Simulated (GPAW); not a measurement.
## Si on a B site in HfB: the Si K absorption edge

Aim: near-edge spectra at the defect, next to it and farther off in Si on a B site in HfB.

Calculated with GPAW 26.7.0; X-ray absorption from dipole matrix elements to empty bands, plane-wave PAW PBE, without spin-orbit coupling.

**1. The structure**

The cell holds 16 atoms: 8 Hf, 1 Si and 7 B. Cell: a = 6.534 Å, b = 6.534 Å, c = 6.534 Å, α = 60.0°, β = 60.0°, γ = 60.0°. It derives from HfB. Si on a B site, neutral, in a 16-site supercell of HfB.

Structure file:

```
Hf Si B
1.0
     0.00000    4.62000    4.62000
     4.62000    0.00000    4.62000
     4.62000    4.62000    0.00000
Hf Si B
8 1 7
Direct
  0.25000 0.25000 0.25000
  0.25000 0.25000 0.75000
  0.25000 0.75000 0.25000
  0.75000 0.25000 0.25000
  0.25000 0.75000 0.75000
  0.75000 0.25000 0.75000
  0.75000 0.75000 0.25000
  0.75000 0.75000 0.75000
  0.00000 0.00000 0.00000
  0.00000 0.00000 0.50000
  0.00000 0.50000 0.00000
  0.50000 0.00000 0.00000
  0.00000 0.50000 0.50000
  0.50000 0.00000 0.50000
  0.50000 0.50000 0.00000
  0.50000 0.50000 0.50000
```

**2. Relaxation**

Bond lengths around the absorber set the edge shape, so the atoms are relaxed before any spectrum.

Input file relax.py:

```python
import numpy as np
from ase import Atoms
from ase.parallel import parprint, paropen
from gpaw import GPAW, PW, FermiDirac, Mixer, MixerDif, setup_paths
from ase.optimize import BFGS

atoms = Atoms('Hf8SiB7',
    cell=[[0, 4.62, 4.62],
     [4.62, 0, 4.62],
     [4.62, 4.62, 0]],
    scaled_positions=[[0.25, 0.25, 0.25],
     [0.25, 0.25, 0.75],
     [0.25, 0.75, 0.25],
     [0.75, 0.25, 0.25],
     [0.25, 0.75, 0.75],
     [0.75, 0.25, 0.75],
     [0.75, 0.75, 0.25],
     [0.75, 0.75, 0.75],
     [0, 0, 0],
     [0, 0, 0.5],
     [0, 0.5, 0],
     [0.5, 0, 0],
     [0, 0.5, 0.5],
     [0.5, 0, 0.5],
     [0.5, 0.5, 0],
     [0.5, 0.5, 0.5]],
    magmoms=[0.0, 0.0, 0.0, 0.0, 0.0, 0.0, 0.0, 0.0, 0.5, 0.0, 0.0, 0.0, 0.0, 0.0, 0.0, 0.0],
    pbc=True)
atoms.calc = GPAW(legacy_gpaw=True, mode=PW(400, force_complex_dtype=True), xc='PBE', setups={},
    kpts={'size': (3, 3, 3), 'gamma': True}, occupations=FermiDirac(0.08),
    charge=0, mixer=MixerDif(0.05, 8, 50), maxiter=150,
    convergence={'density': 0.0001, 'eigenstates': 1e-6}, txt='relax.txt')
steps = []
opt = BFGS(atoms, logfile='-')
opt.attach(lambda: steps.append([atoms.get_potential_energy(), float(np.linalg.norm(atoms.get_forces(), axis=1).max())]))
done = opt.run(fmax=0.06, steps=35)
out = dict(done=bool(done), steps=steps, frac=atoms.get_scaled_positions().tolist())
import json
with paropen('out.json', 'w') as f:
    json.dump(out, f)
```

The run is started by

```bash
OMP_NUM_THREADS=1 mpirun -n 4 gpaw python relax.py
```

Numbers of over 12 decimals in the logs are rounded to 6 here.

Output:

```text
Input parameters:
  convergence: {density: 0.0001,
                eigenstates: 1e-06}
  kpts: {gamma: True,
         size: (3, 3, 3)}
  maxiter: 150
  mixer: {backend: pulay,
          beta: 0.05,
          method: difference,
          nmaxold: 8,
          weight: 50}
  mode: {ecut: 400.0,
         force_complex_dtype: True,
         name: pw}
  occupations: {fixmagmom: False,
                name: fermi-dirac,
[...]
1    61     10.76119    0.92355     10.76119    0.92355

Fermi level: 10.96052

No gap
No difference between direct/indirect transitions

Forces in eV/Ang:
[...]
14 B     0.00000   -0.00000    0.00000
 15 B     0.00000   -0.00000    0.00000
Step     Time          Energy          fmax
BFGS:    0 23:51:01     -113.356979        3.697834
BFGS:    1 23:51:22     -114.212651        1.719784
BFGS:    2 23:51:45     -114.442934        0.043986
[key lines of the parts left out:]
Converged after 15 iterations.
Dipole moment: (-0.000000, 0.000000, -0.000000) |e|*Ang
Free energy:   -114.442934
```

Elapsed: 84 s, on 4 MPI ranks of Arm Neoverse V1, shared host; peak memory 0.54 GiB; 5.6 min of CPU time.

In 2 steps the energy fell by 1082 meV (energies extrapolated to zero smearing) and the largest force to 0.044 eV/Å. Atom 2 (Hf; the text counts from 1, the script from 0) is among those that moved most, by 0.10 Å.

**3. The field without a hole**

A plain self-consistent run shows whether there is a gap and which moments survive; both decide the set-up of the core-hole run.

Input file scf.py:

```python
import numpy as np
from ase import Atoms
from ase.parallel import parprint, paropen
from gpaw import GPAW, PW, FermiDirac, Mixer, MixerDif, setup_paths
from gpaw.test import gen
setup_paths.insert(0, '.')
gen('Si', name='nch1s', xcname='PBE', corehole=(1, 0, 0), write_xml=True)
from gpaw.mpi import world
world.barrier()

atoms = Atoms('Hf8SiB7',
    cell=[[0, 4.62, 4.62],
     [4.62, 0, 4.62],
     [4.62, 4.62, 0]],
    scaled_positions=[[0.25, 0.25, 0.25],
     [0.2606878, 0.2606878, 0.7393122],
     [0.2606878, 0.7393122, 0.2606878],
     [0.7393122, 0.2606878, 0.2606878],
     [0.2606878, 0.7393122, 0.7393122],
     [0.7393122, 0.2606878, 0.7393122],
     [0.7393122, 0.7393122, 0.2606878],
     [0.75, 0.75, 0.75],
     [0, 0, 0],
     [0, 0, 0.5],
     [0, 0.5, 0],
     [0.5, 0, 0],
     [0, 0.5, 0.5],
     [0.5, 0, 0.5],
     [0.5, 0.5, 0],
     [0.5, 0.5, 0.5]],
    magmoms=[0.0, 0.0, 0.0, 0.0, 0.0, 0.0, 0.0, 0.0, 0.5, 0.0, 0.0, 0.0, 0.0, 0.0, 0.0, 0.0],
    pbc=True)
atoms.calc = calc = GPAW(legacy_gpaw=True, mode=PW(400, force_complex_dtype=True), xc='PBE', setups={8: 'nch1s'},
    kpts={'size': (5, 5, 5), 'gamma': True}, occupations=FermiDirac(0.05),
    charge=0, mixer=MixerDif(0.05, 8, 50), maxiter=150,
    convergence={'density': 0.0001, 'eigenstates': 1e-6}, txt='scf.txt')
energy = atoms.get_potential_energy() + calc.get_reference_energy()
ef = calc.get_fermi_level()
out = dict(energy=energy, fermi=ef, forces=atoms.get_forces().tolist(), magmoms=atoms.get_magnetic_moments().tolist())
parprint(f'all-electron energy {energy:.4f} eV, Fermi level {ef:.4f} eV')
ev = np.array([[calc.get_eigenvalues(k, s) for k in range(len(calc.get_ibz_k_points()))] for s in range(calc.get_number_of_spins())])
out['homo'], out['lumo'], out['counts'] = ev[ev < ef].max(), ev[ev > ef].min(), sorted(set((ev < ef).sum((0, 2)).tolist()))
out['filled'] = (ev[:, 0] < ef).sum(1).tolist()
import json
with paropen('out.json', 'w') as f:
    json.dump(out, f)
```

The run is started by

```bash
OMP_NUM_THREADS=1 mpirun -n 4 gpaw python scf.py
```

Output:

```text
Input parameters:
  convergence: {density: 0.0001,
                eigenstates: 1e-06}
  kpts: {gamma: True,
         size: (5, 5, 5)}
  maxiter: 150
  mixer: {backend: pulay,
          beta: 0.05,
          method: difference,
          nmaxold: 8,
          weight: 50}
  mode: {ecut: 400.0,
         force_complex_dtype: True,
         name: pw}
  occupations: {fixmagmom: False,
                name: fermi-dirac,
                width: 0.05}
  setups: {8: nch1s}
  xc: PBE

Initialize ...

[... PAW data sets ...]

Reference energy: -3291661.693667  # eV

Spin-polarized calculation.
Initial magnetic moment: 0.500000

[... convergence settings ...]
Symmetries present (total): 48
  [... symmetry matrices ...]

125 k-points: 5 x 5 x 5 Monkhorst-Pack grid
10 k-points in the irreducible part of the Brillouin zone
       k-points in crystal coordinates                weights
   0:     0.00000000    0.00000000    0.00000000          1/125
   1:     0.20000000    0.20000000    0.00000000          6/125
   2:     0.20000000    0.20000000    0.20000000          8/125
   3:     0.40000000    0.20000000   -0.20000000         24/125
   4:     0.40000000    0.20000000    0.20000000         12/125
   5:     0.40000000    0.40000000   -0.40000000         24/125
   6:     0.40000000    0.40000000   -0.20000000         12/125
   7:     0.40000000    0.40000000    0.00000000          6/125
   8:     0.40000000    0.40000000    0.20000000         24/125
   9:     0.40000000    0.40000000    0.40000000          8/125

Wave functions: Plane wave expansion
  Cutoff energy: 400.000 eV
  Number of coefficients (min, max): 3577, 3647
  Pulay-stress correction: 0.000000 eV/Ang^3 (de/decut=0.000000)
  Using FFTW library
  Wavefunction extrapolation:
    Improved wavefunction reuse through dual PAW basis

Occupation numbers: Fermi-Dirac:
  width: 0.0500  # eV

Eigensolver
   Davidson(niter=2)

Densities:
  Coarse grid: 32*32*32 grid
  Fine grid: 64*64*64 grid
  Total Charge: 0.000000

Density mixing:
  Method: difference
  Backend: pulay
  Linear mixing parameter: 0.05
  old densities: 8
  Width of damping distribution: 1.1
  Damping of long wavelength oscillations: 50

[... Hamiltonian set-up ...]
Number of atoms: 16
Number of atomic orbitals: 136
Number of bands in calculation: 77
Number of valence electrons: 121
Bands to converge: occupied

... initialized

Initializing position-dependent things.

Density initialized from atomic densities
Creating initial wave functions:
  77 bands from LCAO basis set

                             Hf
                      Hf
                       Hf

                Hf    B    Hf
              B     Hf

                B     Hf
         B    Hf    B

             B
              B
       Si

Atomic positions and initial magnetic moments

Positions:
   0 Hf     2.310000    2.310000    2.310000    ( 0.0000,  0.0000,  0.0000)
   1 Hf     4.620000    4.620000    2.408755    ( 0.0000,  0.0000,  0.0000)
   2 Hf     4.620000    2.408755    4.620000    ( 0.0000,  0.0000,  0.0000)
   3 Hf     2.408755    4.620000    4.620000    ( 0.0000,  0.0000,  0.0000)
   4 Hf     6.831245    4.620000    4.620000    ( 0.0000,  0.0000,  0.0000)
   5 Hf     4.620000    6.831245    4.620000    ( 0.0000,  0.0000,  0.0000)
   6 Hf     4.620000    4.620000    6.831245    ( 0.0000,  0.0000,  0.0000)
[...]
13 B      2.310000    4.620000    2.310000    ( 0.0000,  0.0000,  0.0000)
  14 B      2.310000    2.310000    4.620000    ( 0.0000,  0.0000,  0.0000)
  15 B      4.620000    4.620000    4.620000    ( 0.0000,  0.0000,  0.0000)

Unit cell:
           periodic     x           y           z      points  spacing
  1. axis:    yes    0.000000    4.620000    4.620000    32     0.1667
  2. axis:    yes    4.620000    0.000000    4.620000    32     0.1667
[...]
iter:   9  -114.112360   -2.01  -2.27    -0.0001
iter:  10  -114.113820c  -2.18  -2.61    -0.0001
iter:  11  -114.112984c  -3.52  -2.81    -0.0001
iter:  12  -114.112870c  -3.59  -3.08    -0.0001
iter:  13  -114.112933c  -4.35  -3.16    -0.0000
iter:  14  -114.111847c  -3.98  -3.12    -0.0000
iter:  15  -114.111900c  -5.22  -3.64    -0.0000
iter:  16  -114.111953c  -5.93  -3.91    -0.0000
iter:  17  -114.111961c  -6.05c -3.86    -0.0000
iter:  18  -114.111955c  -6.47c -3.78    -0.0000
iter:  19  -114.111937c  -5.04  -3.86    -0.0000
iter:  20  -114.111935c  -6.35c -4.17c   -0.0000

Converged after 20 iterations.

Dipole moment: (-0.000000, -0.000000, -0.000000) |e|*Ang

Total magnetic moment: (0.000000, 0.000000, -0.000001)
Local magnetic moments:
   0 Hf ( 0.000000,  0.000000,  0.000000)
   1 Hf ( 0.000000,  0.000000,  0.000000)
   2 Hf ( 0.000000,  0.000000,  0.000000)
   3 Hf ( 0.000000,  0.000000,  0.000000)
   4 Hf ( 0.000000,  0.000000,  0.000000)
   5 Hf ( 0.000000,  0.000000,  0.000000)
   6 Hf ( 0.000000,  0.000000,  0.000000)
   7 Hf ( 0.000000,  0.000000,  0.000000)
   8 Si ( 0.000000,  0.000000,  0.000000)
   9 B  ( 0.000000,  0.000000, -0.000000)
  10 B  ( 0.000000,  0.000000, -0.000000)
  11 B  ( 0.000000,  0.000000, -0.000000)
  12 B  ( 0.000000,  0.000000, -0.000000)
  13 B  ( 0.000000,  0.000000, -0.000000)
  14 B  ( 0.000000,  0.000000, -0.000000)
  15 B  ( 0.000000,  0.000000, -0.000000)

Energy contributions relative to reference atoms: (reference = -3291661.693667)

Kinetic:       +352.786971
Potential:     -304.623732
External:        +0.000000
XC:            -158.395880
Entropy (-ST):   -0.051536
Local:           -3.853526
SIC:             +0.000000
--------------------------
Free energy:   -114.137703
Extrapolated:  -114.111935

Spin contamination: 0.000001 electrons
Showing only first 2 kpts
                      Up                     Down
 Kpt  Band  Eigenvalues  Occupancy  Eigenvalues  Occupancy
  0    58     12.84489    0.00000     12.84489    0.00000
  0    59     12.84489    0.00000     12.84489    0.00000
  0    60     12.84489    0.00000     12.84489    0.00000
  0    61     13.10509    0.00000     13.10509    0.00000

  1    58     11.51515    0.00001     11.51515    0.00001
  1    59     11.64637    0.00000     11.64637    0.00000
  1    60     11.99502    0.00000     11.99502    0.00000
  1    61     12.36370    0.00000     12.36370    0.00000

Fermi level: 10.91284

No gap
No difference between direct/indirect transitions

Forces in eV/Ang:
  0 Hf   -0.00000   -0.00000    0.00000
  1 Hf   -0.00000    0.00000    0.03501
  2 Hf    0.00000    0.03501   -0.00000
  3 Hf    0.03501    0.00000   -0.00000
  4 Hf   -0.03501    0.00000   -0.00000
  5 Hf    0.00000   -0.03501   -0.00000
  6 Hf    0.00000   -0.00000   -0.03501
[...]
13 B     0.00000   -0.00000    0.00000
 14 B    -0.00000   -0.00000    0.00000
 15 B     0.00000   -0.00000   -0.00000
Scalar-relativistic atomic PBE calculation for Si (Silicon, Z=14)
Core hole in 1s state (1s occupation: 2.0)
450 radial gridpoints.
|------------------------------------------------|
|------------------------------------------------|
[... the atom generator's iteration count ...]

Energy contributions:
-------------------------
Kinetic:     +290.505138
XC:           -20.648327
Potential:   -559.674629
-------------------------
Total:       -289.817817

state      eigenvalue         ekin         rmax
-----------------------------------------------
1s^2.0 :   -65.623113    92.786473        0.073
2s^2.0 :    -5.126087    13.134468        0.455
2p^6.0 :    -3.511732    12.248328        0.388
3s^2.0 :    -0.397334     1.579131        1.789
3p^2.0 :    -0.149969     1.007513        2.155
-----------------------------------------------
(units: Bohr and Hartree)

Generating PAW setup
Kinetic energy of the core from tauc = 285.948705
Cutoffs:
rc(s)=2.000
rc(p)=2.000
rc(d)=2.000
rc(vbar)=1.800
rc(comp)=2.000
rc(nct)=2.000

Kinetic energy of the core states: 285.331851
Charge: 0.0
Core electrons: 10.0
Valence electrons: 4.0
Pseudo-core charge: 0.181389
Shape function alpha=2.500
Pseudo-electron charge 4.411452
state    eigenvalue         norm
--------------------------------
3s(2) :    -0.397334     1.109262
*s    :     0.602666
3p(2) :    -0.149969     1.005769
*p    :     0.850031
*d    :     0.000000
--------------------------------

Diagonalizing with gridspacing h=0.050

state   all-electron     PAW
-------------------------------
3s:      -0.397334    -0.397486
3p:      -0.149969    -0.150100
*d:                    0.031888
*f:                    0.068154
-------------------------------
all-electron energy -3291775.8056 eV, Fermi level 10.9128 eV
```

Wall time 72 s (4 MPI ranks); peak memory 0.37 GiB.

The mesh shows no gap, so the system is treated as a metal and the core electron is put at the Fermi level (neutral cell).

**4. Cell without a hole, the energy reference**

The photon energy needs a difference of total energies, so the cell and mesh of the coming hole run are first run without a hole.

Changes to scf.py since step 3:

```diff
@@ -33,3 +33,3 @@
 atoms.calc = calc = GPAW(legacy_gpaw=True, mode=PW(400, force_complex_dtype=True), xc='PBE', setups={8: 'nch1s'},
-    kpts={'size': (5, 5, 5), 'gamma': True}, occupations=FermiDirac(0.05),
+    kpts={'size': (4, 4, 4), 'gamma': True}, occupations=FermiDirac(0.1),
     charge=0, mixer=MixerDif(0.05, 8, 50), maxiter=150,
```

Output:

```text
Input parameters:
  convergence: {density: 0.0001,
                eigenstates: 1e-06}
  kpts: {gamma: True,
         size: (4, 4, 4)}
  maxiter: 150
  mixer: {backend: pulay,
          beta: 0.05,
          method: difference,
          nmaxold: 8,
          weight: 50}
  mode: {ecut: 400.0,
         force_complex_dtype: True,
         name: pw}
  occupations: {fixmagmom: False,
                name: fermi-dirac,
[...]
3s(2) :    -0.397334     1.109262
*s    :     0.602666
3p(2) :    -0.149969     1.005769
*p    :     0.850031
*d    :     0.000000
--------------------------------

Diagonalizing with gridspacing h=0.050

state   all-electron     PAW
-------------------------------
3s:      -0.397334    -0.397486
3p:      -0.149969    -0.150100
*d:                    0.031888
*f:                    0.068154
-------------------------------
all-electron energy -3291775.7031 eV, Fermi level 10.9590 eV
[key lines of the parts left out:]
Converged after 26 iterations.
Dipole moment: (-0.000000, -0.000000, 0.000000) |e|*Ang
Free energy:   -114.145753
Fermi level: 10.95901
```

Elapsed: 74 s, on 4 MPI ranks; peak memory 0.55 GiB; 4.9 min of CPU time.

Reference energy: -3291775.703 eV with the cores included.

(Continued in part 2 of 3.)

[Banner, clock and machine lines of the logs are left out without a mark of their own.]

[Logs are printed without paths, hosts, clocks, repeated set-up lines and the standing remarks that a program may print on its own settings, such as how far it seeks lower states.]

[Hosts, paths, dates, database ids (printed as entryN), source tags and the programs' standing remarks are cut or masked in the printed files.]

[Lists of maxima count a maximum above −3 eV only where it reaches 4 % of the highest in the window and stands out from its surroundings by 2 % of it (1.5 % where it reaches 55 %); shoulders and weaker maxima are passed over, and of the rest the first, up to two pre-edge ones and the few strongest are named.]
